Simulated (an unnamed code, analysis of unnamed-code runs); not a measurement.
# The substitutional impurity Mg_Al in AlN (P6_3mc) at charge 0, part 2 of 2

How does the lattice of AlN (P6_3mc) respond to Mg_Al at charge 0, and which states lie at the filling edge? The model is a cell of 96 host atoms with 1 Al taken out and 1 Mg put in.

unnamed code; plane-wave PAW DFT, r2SCAN; relaxation and single points of a defect supercell.

So far: Starting point; Relaxation, r2SCAN.

## (3) Single point on the relaxed structure

Level of this step: plane-wave PAW DFT, r2SCAN; single point of a neutral defect supercell on the structure relaxed with r2SCAN (unnamed code).

This run also reports how far each state near the gap is spread, and the spin density at the nuclei.

Input file q0_M1.point/input.yaml:

```yaml
crystal:
  checkpoint: "../q0_M1.relax_smeared.run"
  host: checkpoint
basis:
  ecutwfc: 500
  xc_grid: 2
hamiltonian:
  xc: r2scan
kpoints:
  mp_grid: { grid: [1, 1, 1] }
magnetization:
  spin_polarized: true
  initial_magnetization: 1
  spin_locking: { lock_magnetization: hard }
scf:
  occupations: { method: fermi_dirac, width: 0.01 }
  max_iter: 80
output:
  forces: true
  eigenvalues: true
  charged_corrections:
    epsilon: [4.5, 4.5, 4.73]
    static_epsilon: [8.21, 8.21, 9.77]
    defect_position: [0.666667, 0.666667, 0.498591]
  eigenstates: { localisation: true }
  populations: true
  efg: {}
  band_densities: [{ bands: [v1, v1] }, { bands: [c1, c1] }]
  write_density: true
  write_potential: true
  volumetric_format: npy
checkpoint:
  read: "../q0_M1.relax_smeared.run"
  write: "../q0_M1.point.run"
  compress: false
  write_wavefunctions: false
  write_every: 100000
```

Run with:

```sh
$ dft run input.yaml --threads 4 --pin off --max-ram 8478MiB --backend cpu --events-out ev --progress --plain --runs-dir out
```

Numbers of over 12 decimals in the logs are rounded to 6 here.

The program printed:

```text
[...]
Warning: the atoms were moved onto the symmetric positions of the space group found under crystal.symmetry.tolerance 1.0e-5 (fractional; [...]
[...]
Warning: checkpoint.read: the run can stay near the saved state's solution: 85 site(s) moved relative to the saved geometry (max |Δs| = 6.898e-6 fractional); [...]
crystal.checkpoint: the structure is that of <dir>, a `relax` run, at its step 7: its result, under r2scan at a charge of 0 e; 96 atoms read, 0 with a starting moment; crystal.structure_sha256 for this input is
[...]
Crystal: 96 atoms, lattice volume = 998.726 Å³
Basis set: ecut = 500 eV, 25387 PW (Γ), exchange–correlation on 160×160×150 points (8 copies of the dense FFT grid, shifted against one another)
Bands: 292, of which v1, the nominal top of the filled ones, is band 196 counted from 1 (195 counted from 0)
Symmetry: 6 space group operations
[...]
k-points: 1
[...]
Starting moments: Σ|m| = 1 μB on 96 of 96 sites; this step starts from the density that it was given
[...]
SCF iter   1: F=—  HF=-45949.279098 eV  |F-HF|=—  |Δ(HF+E_count)|=         —  Δρ=9.87e-7 (↑9.85e-7 ↓9.87e-7)  dr2=8.10e-9  dr2_τ=2.13e-7  dr2_m=5.94e-9  M=1.000 μB ∫|m|=1.195 μB  β_m=1.20  ethr=4.28e-8  ⟨swp⟩=15.0  Hψ=5392  notcnv=0  defer=2
eigensolver tolerance schedule: the retry pair's looser diagonalisation over-reported the residual by 20671.93 of it (diagonalisation noise at 0.40 of the residual, at the tolerance the schedule requests for it); [...]
[...]
SCF iter   2: F=—  HF=-45949.279355 eV  |F-HF|=—  |Δ(HF+E_count)|=   2.57e-4  Δρ=4.44e-7 (↑4.44e-7 ↓4.37e-7)  dr2=4.13e-9  dr2_τ=5.56e-11  dr2_m=2.38e-10  M=1.000 μB ∫|m|=1.195 μB  β_m=1.20  ethr=2.07e-12  ⟨swp⟩=24.0  Hψ=4617  notcnv=0  κ⁻¹=1.0e0(r=1)
SCF iter   3: F=-45949.279355 eV  HF=-45949.279355 eV  |F-HF|=1.64e-9  |Δ(HF+E_count)|=   1.41e-9  Δρ=3.06e-7 (↑3.06e-7 ↓3.00e-7)  dr2=2.21e-9  dr2_τ=2.40e-11  dr2_m=1.50e-11  M=1.000 μB ∫|m|=1.195 μB  ethr=1.06e-12  ⟨swp⟩=4.0  Hψ=2147  notcnv=0
SCF 1 converged in 3 iterations: F = -45949.279355 eV  dr2 = 2.21e-9
[...]
this state was not tested for a lower state beside it, because the mixer in use, unlike msr1, does not test its closes by its own steps (another_mixer; see scf.mixing.algorithm and scf.lower_state_search)
SCF converged after 3 iterations
Magnetization: 1.0000 μB (196.0000 up, 195.0000 down)
Absolute magnetization: 1.1990 μB (∫|ρ↑−ρ↓|, with the PAW one-centre terms)
[...]
Per-site moments (μB) at R_I (Å): [(2.510584762909604e-5, 0.778521), (2.5105847629048017e-5, 0.778521), (1.1316474001992045e-5, 0.778428), [... 93 left out ...]
Free energy (F): -45949.279355 eV
[...]
Internal energy: -45949.279351 eV  (E = F + TS)
E sigma→0 (E₀):  -45949.279353 eV
Entropy (-TS):   -0.000004 eV (-0.000 meV/atom)
Fermi energy:    7.008844 (↑ 9.371283, ↓ 6.993511) eV
[...]
--- Forces (eV/Å), atoms counted from 1 ---
  atom   1  Al     0.00055323     0.00064209     0.00139304
  atom   2  Al    -0.00055323     0.00064209     0.00139304
  [... 70 atoms left out ...]
  atom  73  Al     0.00281537     0.00162545    -0.00244693
  atom  74  Al    -0.00281537     0.00162545    -0.00244693
  atom  75  Al     0.00000000    -0.00325090    -0.00244693
  [... 1 atom left out ...]
  atom  77  Mg    -0.00000000    -0.00000000    -0.00731314
  [... 2 atoms left out ...]
  atom  80  N      0.00000000     0.00000000     0.00417783
  [... 1 atom left out ...]
  atom  82  N     -0.00003223    -0.00001861     0.00521385
  atom  83  N      0.00003223    -0.00001861     0.00521385
  atom  84  N     -0.00000000     0.00003721     0.00521385
  atom  85  Al    -0.00744035    -0.00429569     0.00081107
  [... 6 atoms left out ...]
  atom  92  N      0.00000000     0.00000000     0.00335195
  [... 4 atoms left out ...]
  max |Σ_I F_I| component: 1.49e-2 eV/Å
--- PAW observables at the nuclei: V_zz in 10²¹ V/m², potentials from the cell's mean, atoms counted from 1 ---
  [... 144 lines on atoms farther from the defect left out ...]
  atom  73  Al V_zz =    -0.290770   η = 0.8293   by run symmetry: allowed
            electrostatic potential = -1230.924582 V   contact ρ = 10063.598643 e/Å³   contact ρ_s (e/Å³): all electrons -0.019556, valence -0.020567
  atom  74  Al V_zz =    -0.290770   η = 0.8293   by run symmetry: allowed
[...]
atom  75  Al V_zz =    -0.290770   η = 0.8293   by run symmetry: allowed
[...]
atom  77  Mg V_zz =    +2.090151   η = 0.0000   by run symmetry: allowed
[...]
atom  80  N  V_zz =    +0.405034   η = 0.0000   by run symmetry: allowed
[...]
atom  82  N  V_zz =    +1.570312   η = 0.9328   by run symmetry: allowed
[...]
atom  83  N  V_zz =    +1.570312   η = 0.9328   by run symmetry: allowed
[...]
atom  84  N  V_zz =    +1.570312   η = 0.9328   by run symmetry: allowed
[...]
atom  85  Al V_zz =    +1.174108   η = 0.3411   by run symmetry: allowed
[...]
atom  92  N  V_zz =    +3.321859   η = 0.0000   by run symmetry: allowed
[...]
--- Band table (eV) ---
[...]
--- Löwdin populations: 96 sites ---
  site symbol       q [e]    m [muB]
     0     Al      1.8444    -0.0015
     1     Al      1.8444    -0.0015
  [... 70 atoms left out ...]
    72     Al      1.8737    -0.0031
    73     Al      1.8737    -0.0031
    74     Al      1.8737    -0.0031
  [... 1 atom left out ...]
    76     Mg      8.3626    -0.0055
  [... 2 atoms left out ...]
    79      N      6.0804     0.0104
  [... 1 atom left out ...]
    81      N      6.1995     0.0616
    82      N      6.1995     0.0616
    83      N      6.1995     0.0616
    84     Al      1.8681    -0.0122
  [... 6 atoms left out ...]
    91      N      6.0844     0.2893
  [... 4 atoms left out ...]
  spilling = 0.008748 (of n_electrons = 391.000000)
--- Band densities, each state counted as filled ---
  window                                       electrons  max residual (eV)  cut levels
  bands: [v1, v1]                    1.000000 + 1.000000             6.7e-6           0
  bands: [c1, c1]                    1.000000 + 1.000000             1.4e-5           0
```

Elapsed: 21 s, on 4 threads of Intel Xeon Gold 6455B (Sapphire Rapids), shared host; peak memory 2.5 GiB; 78 s of CPU time.

From eigenstates.tsv, first k-point; energies on the run's zero. The participation number counts the atoms that a state is spread over, of 96; bands count from 0.

```tsv
spin	band	energy (eV)	occupation	participation	largest share on	share
down	189	6.394	1.00	37.3	N84	0.07
down	190	6.602	1.00	42.8	N82	0.08
down	191	6.602	1.00	42.8	N84	0.09
down	192	6.734	1.00	18.2	N92	0.20
down	193	6.875	1.00	11.4	N82	0.22
down	194	6.875	1.00	11.4	N84	0.24
down	195	7.105	0.00	15.8	N92	0.21
down	196	11.846	0.00	94.7	N80	0.01
down	197	12.664	0.00	88.4	Al53	0.02
down	198	12.664	0.00	88.4	Al89	0.02
down	199	12.943	0.00	68.3	Al85	0.03
up	190	6.399	1.00	13.8	N92	0.23
up	191	6.558	1.00	35.7	N83	0.11
up	192	6.558	1.00	35.7	N84	0.09
up	193	6.823	1.00	14.3	N83	0.20
up	194	6.823	1.00	14.3	N84	0.19
up	195	6.912	1.00	59.8	N92	0.03
up	196	11.830	0.00	94.8	N80	0.01
up	197	12.664	0.00	88.3	Al53	0.02
up	198	12.664	0.00	88.3	Al89	0.02
up	199	12.937	0.00	68.0	Al85	0.03
up	200	12.949	0.00	72.5	Al13	0.02
```

Under r2SCAN at the zone centre alone, the highest filled state is spin up, spread over 60 of 96 atoms, and the lowest empty one, 0.19 eV above it, is spin down, spread over 16 of 96 atoms.

Löwdin populations of the atoms near the centre, and their excess over far atoms of the same element, which can also hold differences between inequivalent host sites (the log counts sites from 0):

```tsv
atom	distance from the centre (Å)	electrons	excess
Mg77	0.04	8.363	-
N82	2.01	6.199	0.120
N83	2.02	6.199	0.120
N84	2.03	6.199	0.120
N92	2.06	6.084	0.004
N80	3.06	6.080	0.000
Al73	3.06	1.874	0.027
Al74	3.07	1.874	0.027
```

The largest moments in the atoms' spheres: N92 0.20, N84 0.04, N83 0.04, N82 0.04, N96 0.04, N95 0.04 μB.

Contact couplings A = (2/3) μ0 ge μB gN μN ρs / (2S h), for each element's most abundant magnetic isotope:

```tsv
atom	isotope	distance from the centre (Å)	contact spin density (e/Å³)	A (MHz)
Al87	27Al	3.09	-0.0925	-16.0
Al85	27Al	3.08	-0.0925	-16.0
Al86	27Al	3.09	-0.0925	-16.0
N92	14N	2.06	0.229	11.0
Al40	27Al	5.87	-0.0336	-5.8
Al42	27Al	5.87	-0.0336	-5.8
Al64	27Al	5.87	-0.0336	-5.8
Al66	27Al	5.87	-0.0336	-5.8
Al88	27Al	5.87	-0.0336	-5.8
Al90	27Al	5.87	-0.0336	-5.8
```

Spin density in the ac plane at fractional y = 0.667, through the centre, with atoms of Al and N and Mg within 0.45 Å of it.

Values in e/Å³, 13 rows by 16 columns, each cell a mean:
```
0.01 0.00 0.00 0.00 0.00 0.00 0.00 0.03 0.04 0.00 0.00 0.00 0.00 0.00 0.00 0.01
0.01 0.00 0.00 0.00 0.00 0.00 0.00 0.01 0.03 0.00 0.00 0.00 0.00 0.00 0.00 0.00
0.00 0.00 0.00 0.00 0.00 0.00 0.00 0.00 0.00 0.01 0.07 0.04 0.00 0.00 0.00 0.00
0.00 0.00 0.01 0.00 0.00 0.00 0.00 0.00 0.00 0.01 0.20 0.09 0.00 0.00 0.00 0.00
0.00 0.00 0.01 0.00 0.00 0.00 0.00 0.00 0.00 0.01 0.18 0.09 0.00 0.00 0.00 0.00
0.00 0.00 0.00 0.00 0.00 0.00 0.00 0.00 0.00 0.00 0.01 0.01 0.00 0.00 0.00 0.00
0.01 0.00 0.00 0.00 0.00 0.00 0.00 0.02 0.04 0.00 0.00 0.00 0.00 0.00 0.00 0.00
0.01 0.00 0.00 0.00 0.00 0.00 0.00 0.05 0.02 0.00 0.00 0.00 0.00 0.00 0.00 0.01
0.00 0.00 0.00 0.00 0.00 0.00 0.00 0.01 0.01 0.00 0.00 0.00 0.00 0.00 0.00 0.00
0.00 0.00 0.00 0.00 0.00 0.00 0.00 0.00 0.00 0.00 0.00 0.00 0.00 0.00 0.00 0.00
0.00 0.00 0.00 0.00 0.00 0.00 0.00 0.00 0.00 0.00 0.01 0.00 0.00 0.00 0.00 0.00
0.00 0.00 0.00 0.00 0.00 0.00 0.00 0.00 0.00 0.00 0.00 0.00 0.00 0.00 0.00 0.00
0.00 0.00 0.00 0.00 0.00 0.00 0.00 0.01 0.01 0.00 0.00 0.00 0.00 0.00 0.00 0.00
```
Columns run along a (10.8 Å), rows up along c (10.0 Å). Atoms in or near the plane, at fractional coordinates: Al at (0.00, 0.25), Al at (0.17, 0.50), N at (0.17, 0.19), N at (0.00, 0.44), Al at (0.00, 0.75), Al at (0.17, 0.00), N at (0.17, 0.69), N at (0.00, 0.94), Al at (0.50, 0.25), Mg at (0.67, 0.49), N at (0.67, 0.19), N at (0.49, 0.44), Al at (0.50, 0.75), Al at (0.67, 0.00) and more.

Electrostatic potential energy in the ac plane at fractional y = 0.667, through the centre, with atoms of Al and N and Mg within 0.45 Å of it. With pseudopotentials it is smooth inside the atoms' cores, unlike the true potential.

Ten even steps from '_' (-49 eV) to '@' (11 eV), each cell a mean:
```
__==######%%####@@@@@@@@@@##::__==######%%####@@@@@@@@@@##::
__--%%%%****##%%@@@@@@@@@@**..__--%%%%****##%%@@@@@@@@@@**..
==##@@@@%%%%@@@@@@@@@@@@@@%%**==##@@@@%%%%@@@@@@@@@@@@@@%%++
##%%@@@@@@@@@@@@@@@@@@@@@@%%%%##%%@@@@@@@@@@@@@@@@@@@@@@%%%%
##**%%@@@@@@@@@@@@@@@@@@%%########%%@@@@@@@@@@@@@@@@@@%%####
%%####%%%%##%%@@@@@@@@@@%%**%%%%####%%**==##@@@@@@@@@@%%**%%
%%######::..==%%@@@@@@@@%%**##%%####**..__--%%@@@@@@@@%%**##
**##%%**..__--%%@@@@@@@@@@####**##%%##::__==@@@@@@@@@@@@%%##
%%@@@@%%++==##@@@@@@@@@@@@@@%%%%@@@@@@####%%@@@@@@@@@@@@@@%%
@@@@@@@@%%##%%@@@@@@@@@@@@@@@@@@@@@@@@%%%%@@@@@@@@@@@@@@@@@@
@@@@%%##**##**##@@@@@@@@@@@@@@@@@@@@##++--**%%@@@@@@@@@@@@@@
##%%%%**%%%%####%%@@@@@@@@@@%%%%@@%%++____..##@@@@@@@@@@@@%%
__==######%%####@@@@@@@@@@**....**%%**____::##@@@@@@@@@@##::
__--%%%%****##%%@@@@@@@@@@==____++@@%%**++##%%@@@@@@@@@@**..
==##@@@@%%%%@@@@@@@@@@@@@@##====%%@@@@@@%%@@@@@@@@@@@@@@%%++
##%%@@@@@@@@@@@@@@@@@@@@@@%%%%##%%@@@@@@@@@@@@@@@@@@@@@@%%%%
##**%%@@@@@@@@@@@@@@@@@@%%########%%@@@@@@@@@@@@@@@@@@%%####
%%####%%%%##%%@@@@@@@@@@%%**%%%%####%%%%##%%@@@@@@@@@@%%**%%
%%######::..==%%@@@@@@@@%%**##%%######::__==%%@@@@@@@@%%**##
**##%%**..__--%%@@@@@@@@@@%%##**##%%**..__--%%@@@@@@@@@@%%##
%%@@@@%%++==##@@@@@@@@@@@@@@%%%%@@@@%%**==##@@@@@@@@@@@@@@%%
@@@@@@%%%%##%%@@@@@@@@@@@@@@@@@@@@@@%%%%##%%@@@@@@@@@@@@@@@@
@@@@%%##**##**##@@@@@@@@@@@@@@@@@@%%##**##**##@@@@@@@@@@@@@@
##%%%%**%%%%####%%@@@@@@@@@@%%##%%%%**%%%%####%%@@@@@@@@@@%%
```
Columns run along a (10.8 Å; values clipped at the 3rd and 97th percentile), rows up along c (10.0 Å). Atoms in or near the plane, at fractional coordinates: Al at (0.00, 0.25), Al at (0.17, 0.50), N at (0.17, 0.19), N at (0.00, 0.44), Al at (0.00, 0.75), Al at (0.17, 0.00), N at (0.17, 0.69), N at (0.00, 0.94), Al at (0.50, 0.25), Mg at (0.67, 0.49), N at (0.67, 0.19), N at (0.49, 0.44), Al at (0.50, 0.75), Al at (0.67, 0.00) and more.

Valence density in the ac plane at fractional y = 0.667, through the centre, with atoms of Al and N and Mg within 0.45 Å of it. It is the smooth field of the valence electrons, not physical close to the nuclei.

Values in e/Å³, 13 rows by 16 columns, each cell a mean:
```
 3  1  0  0  0  0  0  2  3  1  0  0  0  0  0  2
 1  0  0  0  0  0  0  1  1  0  0  0  0  0  0  1
 0  0  0  0  0  0  0  0  0  0  1  0  0  0  0  0
 0  1  3  2  0  0  0  0  0  1  3  2  0  0  0  0
 0  1  2  1  0  0  0  0  0  0  1  1  0  0  0  0
 0  0  0  0  0  0  0  0  0  0  2  1  0  0  0  0
 2  1  0  0  0  0  0  2  1  1 14  7  0  0  0  1
 3  1  0  0  0  0  0  2  2  0  1  0  0  0  0  2
 1  0  0  0  0  0  0  1  1  0  0  0  0  0  0  0
 0  0  1  1  0  0  0  0  0  0  1  1  0  0  0  0
 0  1  3  2  0  0  0  0  0  1  3  2  0  0  0  0
 0  0  1  1  0  0  0  0  0  0  1  1  0  0  0  0
 1  0  0  0  0  0  0  1  1  0  0  0  0  0  0  1
```
Columns run along a (10.8 Å), rows up along c (10.0 Å). Atoms in or near the plane, at fractional coordinates: Al at (0.00, 0.25), Al at (0.17, 0.50), N at (0.17, 0.19), N at (0.00, 0.44), Al at (0.00, 0.75), Al at (0.17, 0.00), N at (0.17, 0.69), N at (0.00, 0.94), Al at (0.50, 0.25), Mg at (0.67, 0.49), N at (0.67, 0.19), N at (0.49, 0.44), Al at (0.50, 0.75), Al at (0.67, 0.00) and more.

From the caveats of place-levels on the r2SCAN run of this state at the zone centre alone, each cut to its opening words:

- charge 0 (1 μB): its only k-point is the zone centre, where a defect's energies can be off by tenths of an eV or more
- charge 0 (1 μB): flagged: stability check not made

## (4) Results

```json
{"charge": "0", "total moment": "1.00 μB, locked in the input", "energy gained in the first finished relaxation of this state as set up": "3.42 eV, from the randomly displaced start", "largest displacement from the ideal sites": "0.15 Å", "neighbours of Mg77": "N 2.01, N 2.01, N 2.01, N 2.10, N 3.01, Al 3.03, Al 3.03, Al 3.03 Å", "move of Mg77 off its site": "0.05 Å", "highest filled state at the first k-point": "spin up, spread over 60 of 96 atoms", "lowest empty state at the first k-point": "0.19 eV above it, spin down, spread over 16 of 96 atoms", "largest moment in an atom's sphere": "0.20 μB on N92"}
```

In words: At charge 0 the cell relaxes by 3.42 eV from its start (a figure that depends in part on that start) in its first finished relaxation; after the last one (r2SCAN) atoms stand up to 0.15 Å from the ideal sites; at the first k-point the highest filled state is spread over 60 of 96 atoms and the lowest empty one lies 0.19 eV above it. place-levels (r2SCAN) holds charge 0 at 1 μB, and puts (0/−1) at 0.38 eV above the valence top, with a gap of 4.88 eV. The energy fell by 3.423 eV from the randomly displaced start; against the sites as typed, N92 ends farthest off, by 0.15 Å, once the mean shift is taken out. What this leaves open: sampling at the zone centre alone can move energies of charged and open-shell states by tenths of an eV or more in cells of this size; r2SCAN makes the gap too small and tends to spread out bound carriers.

[Logs are printed without paths, hosts, clocks, repeated set-up lines and the standing remarks that a program may print on its own settings, such as how far it seeks lower states.]

[Hosts, paths, dates, database ids (printed as entryN), source tags and the programs' standing remarks are cut or masked in the printed files.]

[A defect's name tells the site on which it was built; relaxed atoms can leave that site.]

[For some hosts the program warned that the k-mesh of the response run may be too coarse for force constants and the static dielectric constant; such warnings are not shown here.]
